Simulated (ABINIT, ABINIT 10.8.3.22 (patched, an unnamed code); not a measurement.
## KI (Pm-3m): G0W0 on several meshes in ABINIT

Wanted: mesh dependence and cost of G0W0 for KI (Pm-3m).

Calculated with ABINIT 10.8.3.22 (patched build); LDA and many-body steps on it, plane waves.

This is a report of a sequence of runs, with most program output left out.

## Step 1: The structure

Symmetry: Pm-3m, No. 221, cubic system. Conventional cell: a = 4.291 Å, b = 4.291 Å, c = 4.291 Å, α = 90.00°, β = 90.00°, γ = 90.00°. Nearest to K lie 8 I at 3.72 Å. Nearest to I lie 8 K at 3.72 Å. Farther neighbours and most contacts between anions are not listed.

The cell and positions are those that the Materials Project relaxed with its own functionals (PBE, PBE+U or r2SCAN), kept fixed. This is not the form that KI usually takes at ambient conditions. Spin-orbit coupling is left out unless a step names it.

## Step 2: Empty states on the mesh, 2×2×2 mesh, 148 bands

This step: ABINIT 10.8.3.22 (patched build); DFT, LDA, plane waves, norm-conserving pseudopotentials.

The sums over transitions need many empty states on a uniform mesh; this step solves for them.

Contents of run.abi:

```
acell 3*1.0 Angstrom
rprim 
  4.291196660000 0.000000000000 0.000000000000
  0.000000000000 4.291196660000 0.000000000000
  0.000000000000 0.000000000000 4.291196660000
ntypat 2
znucl 19 53
natom 2
typat 1 2
xred 
  0.000000000000 0.000000000000 0.000000000000
  0.500000000000 0.500000000000 0.500000000000
pp_dirpath "pseudos"
pseudos "K.upf, I.upf"
ecut 32
ngkpt 2 2 2
nshiftk 1
shiftk 0 0 0
kptopt 1
chksymbreak 0
iscf -2
irdden 1
istwfk *1
nband 148
nbdbuf 12
tolwfr 1e-09
nstep 60
prtvol 0
indata_prefix "in"
outdata_prefix "out"
tmpdata_prefix "tmp"
```

Launch:

```console
$ abinit run.abi > log
```

Run time: 68 s. Hardware: 1 MPI rank of Arm Neoverse V2, shared host; peak memory 0.12 GiB.

Numbers from this step:

```yaml
gap: 2.984 eV
k_of_the_valence_top: 0.5, 0.5, 0
k_of_the_conduction_bottom: 0, 0, 0
least_direct_gap: 3.352 eV
k_points_computed: 4
lowest_point_of_the_top_converged_band_above_the_valence_top: 69.7365 eV
```

On this mesh the gap is 2.984 eV.

The density comes from a self-consistent run that is not shown.

## Step 3: Screening, 2×2×2 mesh, 60 bands, screening to 114.3 eV

The RPA dielectric matrix is built and inverted for each q.

This step: RPA screening on LDA, plane waves, norm-conserving pseudopotentials.

run.abi, as its differences from that of step 2:

```diff
@@ -20,10 +20,11 @@
 chksymbreak 0
-iscf -2
-irdden 1
 istwfk *1
-nband 148
-nbdbuf 12
-tolwfr 1e-09
-nstep 60
-prtvol 0
+occopt 1
+irdwfk 1
+optdriver 3
+nband 60
+ecuteps 4.2
+inclvkb 2
+awtr 1
+symchi 1
 indata_prefix "in"
```

Launch:

```console
$ abinit run.abi > log
```

The job ended after 5.8 s (1 MPI rank; peak memory 0.16 GiB).

This step gave:

```
ε∞ with local fields, on this mesh, along the program's q direction : 4.537
the same without local fields                                       : 5.472
plasma frequency                                                    : 16.71 eV
plane waves in the screening matrix                                 : 203
```

Local fields lower ε∞ by 17 %. On a Γ-centred mesh this coarse the value itself is usually too large, while a short band sum pulls it down.

## Step 4: 2×2×2

The self-energy is evaluated for the states that the input lists, and the levels follow from it, in one-shot runs by the linearised quasiparticle equation.

This step: G0W0 on LDA, plane waves, norm-conserving pseudopotentials.

run.abi, as its differences from that of step 3:

```diff
@@ -23,8 +23,17 @@
 irdwfk 1
-optdriver 3
+optdriver 4
 nband 60
+gwcalctyp 0
+ecutsigx 32
+symsigma 1
+nkptgw 2
+kptgw 
+  0.5000000000 0.5000000000 0.0000000000
+  0.0000000000 0.0000000000 0.0000000000
+bdgw 
+  6 10
+  6 11
 ecuteps 4.2
-inclvkb 2
-awtr 1
-symchi 1
+irdscr 1
+ppmodel 1
 indata_prefix "in"
```

Launch:

```console
$ abinit run.abi > log
```

Wall time 7.5 s (1 MPI rank); peak memory 0.18 GiB.

Numbers from this step:

```yaml
g0w0_gap_on_the_points_computed: 4.904 eV
starting_gap_on_the_mesh: 2.984 eV
k_of_the_valence_top: 0.5, 0.5, 0
k_of_the_conduction_bottom: 0, 0, 0
z_at_the_valence_top: 0.804
z_at_the_conduction_bottom: 0.834
least_direct_g0w0_gap_on_the_computed_points: 5.314 eV
```

The gap on the mesh goes from 2.98 eV to 4.90 eV, a correction of +1.92 eV.

## Step 5: Empty states on the mesh, 4×4×4 mesh, 66 bands

This step: DFT, LDA, plane waves, norm-conserving pseudopotentials.

run.abi, as its differences from that of step 4:

```diff
@@ -15,3 +15,3 @@
 ecut 32
-ngkpt 2 2 2
+ngkpt 4 4 4
 nshiftk 1
@@ -20,20 +20,10 @@
 chksymbreak 0
+iscf -2
+irdden 1
 istwfk *1
-occopt 1
-irdwfk 1
-optdriver 4
-nband 60
-gwcalctyp 0
-ecutsigx 32
-symsigma 1
-nkptgw 2
-kptgw 
-  0.5000000000 0.5000000000 0.0000000000
-  0.0000000000 0.0000000000 0.0000000000
-bdgw 
-  6 10
-  6 11
-ecuteps 4.2
-irdscr 1
-ppmodel 1
+nband 66
+nbdbuf 6
+tolwfr 1e-09
+nstep 60
+prtvol 0
 indata_prefix "in"
```

Launch:

```console
$ abinit run.abi > log
```

Run time: 51 s. Hardware: 1 MPI rank; peak memory 0.11 GiB.

Numbers from this step:

| Item | Value |
| --- | --- |
| gap | 2.984 eV |
| k of the valence top | 0.5, 0.5, 0 |
| k of the conduction bottom | 0, 0, 0 |
| least direct gap | 3.352 eV |
| k points computed | 10 |
| lowest point of the top converged band, above the valence top | 37.62 eV |

On this mesh the gap is 2.984 eV.

## Step 6: Screening, 4×4×4 mesh, 60 bands, screening to 114.3 eV

This step: RPA screening on LDA, plane waves, norm-conserving pseudopotentials.

run.abi, as its differences from that of step 5:

```diff
@@ -20,10 +20,11 @@
 chksymbreak 0
-iscf -2
-irdden 1
 istwfk *1
-nband 66
-nbdbuf 6
-tolwfr 1e-09
-nstep 60
-prtvol 0
+occopt 1
+irdwfk 1
+optdriver 3
+nband 60
+ecuteps 4.2
+inclvkb 2
+awtr 1
+symchi 1
 indata_prefix "in"
```

Launch:

```console
$ abinit run.abi > log
```

Wall time 34 s (1 MPI rank); peak memory 0.31 GiB.

Numbers from this step:

```
ε∞ with local fields, on this mesh, along the program's q direction : 3.305
the same without local fields                                       : 4.039
plasma frequency                                                    : 16.71 eV
plane waves in the screening matrix                                 : 203
```

## Step 7: 4×4×4

This step: G0W0 on LDA, plane waves, norm-conserving pseudopotentials.

run.abi, as its differences from that of step 6:

```diff
@@ -23,8 +23,17 @@
 irdwfk 1
-optdriver 3
+optdriver 4
 nband 60
+gwcalctyp 0
+ecutsigx 32
+symsigma 1
+nkptgw 2
+kptgw 
+  0.5000000000 0.5000000000 0.0000000000
+  0.0000000000 0.0000000000 0.0000000000
+bdgw 
+  6 10
+  6 11
 ecuteps 4.2
-inclvkb 2
-awtr 1
-symchi 1
+irdscr 1
+ppmodel 1
 indata_prefix "in"
```

Launch:

```console
$ abinit run.abi > log
```

Wall time 18 s (1 MPI rank); peak memory 0.33 GiB.

Numbers from this step:

* G0W0 gap on the points computed: 5.019 eV
* starting gap on the mesh: 2.984 eV
* k of the valence top: 0.5, 0.5, 0
* k of the conduction bottom: 0, 0, 0
* Z at the valence top: 0.803
* Z at the conduction bottom: 0.841
* least direct G0W0 gap on the computed points: 5.437 eV

Against G0W0 in ABINIT (2×2×2 mesh, 60 bands, screening to 114.3 eV, Godby-Needs plasmon pole), the gap moves by +0.115 eV.

## Step 8: The runs together

Times are wall times on 1 MPI rank of Arm Neoverse V2, shared host, good to a factor of about two. A run's time includes the screening step that it read.

```tsv
run	mesh	bands	screening cutoff (eV)	DFT gap (eV)	gap on the mesh (eV)	direct (eV)	ε∞ used	time
2×2×2	2×2×2	60	114.3	2.984	4.904	5.314	4.54	13 s
4×4×4	4×4×4	60	114.3	2.984	5.019	5.437	3.30	52 s
```

## Step 9: Summary of results

```
2×2×2        : 4.904 eV
4×4×4        : 5.019 eV
known limits : not at the basis limit; no spin-orbit coupling; coarse k mesh
```

In words: 4×4×4: +0.115 eV against 2×2×2. Bands and cutoff are finite, so the gap is not at the basis limit. The miss can reach some tenths of an eV and take either sign; the mesh is an error of its own. In the G0W0 runs levels were corrected at 2 k points alone, so a gap called «on the mesh» is the least over those, and an edge elsewhere would be missed. The 2×2×2 mesh is coarse for this cell, which bears on the long-range parts of exchange and screening. The many-body steps are scalar-relativistic: spin-orbit coupling is not in them.

[Paths, hosts, dates, memory and timing lines, banners, echoed tables and standing remarks are left out of the program output.]

[Logs are printed without paths, hosts, clocks, repeated set-up lines and the standing remarks that a program may print on its own settings, such as how far it seeks lower states.]

[Runs of the session that timed out or met a known fault of the program may be left out.]

[Hosts, paths, dates, database ids (printed as entryN), source tags and the programs' standing remarks are cut or masked in the printed files.]

[G0W0 gaps are taken among the corrected bands and points alone; a level outside them can change the order at an edge.]

[Where the unnamed code stands beside ABINIT at settings called matched, ABINIT's density can come from a denser mesh and the files from another edition; pairs whose starting gaps differed by over 0.03 eV were left out, so agreement reads better than it is.]
